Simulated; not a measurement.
# CaO (Lime, Fm-3m): modes against biaxial strain in the (111) plane, part 3 of 3

Aim: how do the optical modes of CaO (Lime, Fm-3m) shift and split under this strain?

DFT PBE, scalar-relativistic, plane waves, PAW; PAW set soft_1.

So far, mean static dielectric tensor (ions relaxed, fixed cell): step 4 (zone-centre response at rest) 16.8; step 6 (strain 4 %) 21.7.

### 7. A member of the series: biaxial strain of -4 % in the (111) plane (continued)

Step by step:

```tsv
step	energy less that of the first step (eV)	largest force component (eV/Å)	pressure (GPa)	volume (Å³)
1	0.0000	0.0000	7.84	26.39
2	-0.0002	0.0000	6.73	26.59
3	-0.0004	0.0000	7.08	26.53
4*	-0.0006	0.0000	7.10	26.53
5	-0.0006	0.0000	7.09	26.53
6*	-0.0006	0.0000	7.09	26.53
```

Relaxation steps marked * repeat the geometry before them on a plane-wave basis chosen anew for their cell, so energy and pressure can jump there.

The run keeps the 12 symmetry operations that it works with, so distortions that break them were not tested.

```tsv
conventional cell, symmetrised	before	after	change
a (Å)	3.279	3.279	-0.0 %
b (Å)	3.279	3.279	-0.0 %
c (Å)	8.501	8.546	+0.5 %
volume (Å³/atom)	13.19	13.26	+0.5 %
```

The relaxed structure:

```xyz
2
Lattice="0.0988 2.4176 2.4176 2.4176 0.0988 2.4176 2.4176 2.4176 0.0988" Properties=species:S:1:pos:R:3 pbc="T T T"
O     2.4670    2.4670    2.4670
Ca    0.0000    0.0000    0.0000
```

This step gave:

```
pressure          : 7.087 GPa
gap on the k-mesh : 3.529 eV
volume per atom   : 13.26 Å³
```

The forces vanish by symmetry.

The cell grew by 0.5 % in volume.

### 8. Modes of this member: biaxial strain of -4 % in the (111) plane

The zone-centre modes follow for biaxial strain of -4 % in the (111) plane, with the response to a field.

Contents of input.yaml:

```yaml
crystal:
  lattice:
    - [0.0988392533, 2.4176256784, 2.4176256784]
    - [2.4176256784, 0.0988392533, 2.4176256784]
    - [2.4176256784, 2.4176256784, 0.0988392533]
  atoms:
    - { symbol: O, position: [0.5, 0.5, 0.5] }
    - { symbol: Ca, position: [0.0, 0.0, 0.0] }
kpoints:
  mp_grid: { grid: [8, 8, 8] }
hamiltonian:
  xc: pbe
  pseudopotentials: { kind: paw, paw: { folder: soft_1 } }
scf:
  occupations: { method: fixed }
output:
  eigenvalues: true
phonons:
  method: dfpt
  dielectric: true
  rigid_motions: translations
```

Command:

```sh
$ dft run input.yaml --threads 4 --pin off --max-ram 10240MiB --backend cpu --events-out ev --progress --plain --runs-dir out
```

Numbers of over 12 decimals in the logs are rounded to 6 here.

Output:

```text
[...]
Crystal: 2 atoms, lattice volume = 26.529 Å³
Basis set: ecut = 420 eV, 531 PW (Γ), exchange–correlation on 48×48×48 points (8 copies of the dense FFT grid, shifted against one another)
Bands: 12, of which v1, the nominal top of the filled ones, is band 8 counted from 1 (7 counted from 0)
Symmetry: 12 space group operations
k-points: 150 of 512 (irreducible under 2 space group operations, time reversal used)
[...]
optical modes at Γ + LO–TO along q̂ = [1.0000, 0.0000, 0.0000]:
      ω (cm⁻¹)  modes    IR ((D/Å)²/amu)
[...]
optical modes at Γ + LO–TO along q̂ = [0.0000, 1.0000, 0.0000]:
      ω (cm⁻¹)  modes    IR ((D/Å)²/amu)
[...]
571.17      1            11.4283
  optical modes at Γ + LO–TO along q̂ = [0.0000, 0.0000, 1.0000]:
      ω (cm⁻¹)  modes    IR ((D/Å)²/amu)
        291.86      1            11.0464
        297.06      1            11.7165
        571.17      1            11.4283
[key lines of the parts left out:]
SCF converged after 8 iterations
Free energy (F): -2387.657977 eV
Fermi energy:    8.312499 eV
```

Wall time 9.5 s (4 threads of Arm Neoverse V1, shared host); peak memory 0.46 GiB; 35 s of CPU time.

Numbers from this step:

```
sum-rule residual before enforcement                    : 3.03e-4 eV/Å²
miss of the charge sum rule                             : 7.28e-4 e
estimated error of the dielectric tensor                : 0.008986
estimated error of the Born charges                     : 0.01109 e
highest optical mode at the zone centre (no LO-TO term) : 299.9 cm⁻¹
lowest optical zone-centre mode                         : 291.9 cm⁻¹
mean high-frequency dielectric constant                 : 3.828
largest Born charge (third of the trace)                : -2.376 e
mean static dielectric constant                         : 14.38
top of the zone-centre spectrum with the field          : 571.2 cm⁻¹
```

Without the LO-TO term. Patterns of degenerate modes are one choice out of their space. The modes at Γ (shares of kinetic energy by element, %):

```tsv
mode	frequency (cm⁻¹)	symmetry	O %	Ca %
1	0.0	acoustic	29	71
2	0.0	acoustic	29	71
3	0.0	acoustic	29	71
4	291.9	Eu	71	29
5	291.9	Eu	71	29
6	299.9	A2u	71	29
```

Transverse modes. Infrared lines, with heights relative to the strongest:

```tsv
position (cm⁻¹)	label	relative intensity
292	Eu	100
300	A2u	55
```

Without the LO-TO term the lowest optical mode is real, 292 cm⁻¹, and the highest lies at 299.9 cm⁻¹.

For the mean static dielectric tensor (ions relaxed, fixed cell), step 4 gave 16.8; this run, with strain -4 %, gives 14.4 (-14 %).

### 9. The series together

The members are set side by side, also those not shown above.

Stress is positive in compression; energies are extrapolated to zero smearing, and E0 is that at rest; the axis is the normal of the plane; the edges not held and the atoms are relaxed in each cell. State of the crystal along the series:

```tsv
strain (%)	in-plane stress (GPa)	free strain along [111] (%)	E - E0 (meV/atom)	gap on mesh (eV)	ε∞ along the axis	ε∞ across the axis, mean	ε0 along the axis	ε0 across the axis, mean	largest Born charge in size, a third of the trace (e)
-4	10.63	2.138	35.29	3.529	3.919	3.783	14.73	14.21	2.376
-3	7.708	1.599	19.45	3.571	3.879	3.78	15.12	14.68	2.369
-2	4.967	1.062	8.462	3.607	3.844	3.78	15.58	15.26	2.362
-1	2.398	0.529	2.064	3.635	3.814	3.782	16.12	15.94	2.356
0	-0.005299	0	0	3.658	3.787	3.787	16.76	16.76	2.352
1	-2.246	-0.5336	1.999	3.624	3.764	3.794	17.5	17.76	2.348
2	-4.335	-1.066	7.834	3.588	3.745	3.803	18.36	18.96	2.345
3	-6.276	-1.603	17.3	3.55	3.731	3.814	19.36	20.42	2.343
4	-8.075	-2.145	30.15	3.511	3.72	3.827	20.54	22.24	2.342
```

Without the LO-TO term; optical modes are counted from below at rest and tracked from member to member by their patterns, and modes that stay within 0.3 cm⁻¹ of each other stand once; labels, where given, are those at rest; the edges not held and the atoms are relaxed in each cell. Optical modes along the series:

```tsv
strain (%)	optical mode 1 T1u, singlet (cm⁻¹)	optical mode 2 T1u, doublet (cm⁻¹)
-4	299.9	291.9
-3	288.6	283.5
-2	277.4	274.5
-1	266.2	265.1
0	255.1	255.1
1	244.1	244.6
2	233.1	233.6
3	222.1	222.1
4	211.2	210
```

Value and slope at zero strain of a cubic (a lower polynomial where under five rows exist) through the rows within 2 % of rest. Slopes at rest:

```tsv
mode	frequency (cm⁻¹)	shift per percent of strain (cm⁻¹)	shift per GPa of compressive stress (cm⁻¹)
optical mode 1 T1u, singlet	255.1	-11.1	4.78
optical mode 2 T1u, doublet	255.1	-10.23	4.41
```

### 10. Outcome

| Item | Value |
| --- | --- |
| members | 9 |
| highest optical mode at the zone centre (no LO-TO term), at rest | 255.1 cm⁻¹ |
| biaxial modulus in the (111) plane | 232 GPa |
| optical mode 1 T1u, singlet, shift per percent | -11.10 cm⁻¹ |
| optical mode 2 T1u, doublet, shift per percent | -10.23 cm⁻¹ |

What this shows: The stress changes by 2.32 GPa for each percent, a biaxial modulus of 232 GPa in the (111) plane. For each percent the free edge responds with -0.53 %. The strain lowers the symmetry: the level at 255.1 cm⁻¹ splits, into 299.9 and 291.9 cm⁻¹ at -4 %. The fastest shift in the table of slopes is -11.1 cm⁻¹ for each percent (optical mode 1 T1u, singlet), or 4.8 cm⁻¹ for each GPa of compressive stress. For small strain, the measured shift of a line that Raman or infrared light can see, divided by its slope, estimates the stress, if the state of stress is of this kind. For infrared-active modes these slopes hold for the transverse lines; longitudinal ones carry the field and shift otherwise. These are harmonic frequencies at zero temperature: anharmonic shifts, linewidths and thermal expansion are left out. Only the zone centre was solved, so an instability at another wavevector cannot show here.

[Logs are printed without paths, hosts, clocks, repeated set-up lines and the standing remarks that a program may print on its own settings, such as how far it seeks lower states.]

[Hosts, paths, dates, database ids (printed as entryN), source tags and the programs' standing remarks are cut or masked in the printed files.]
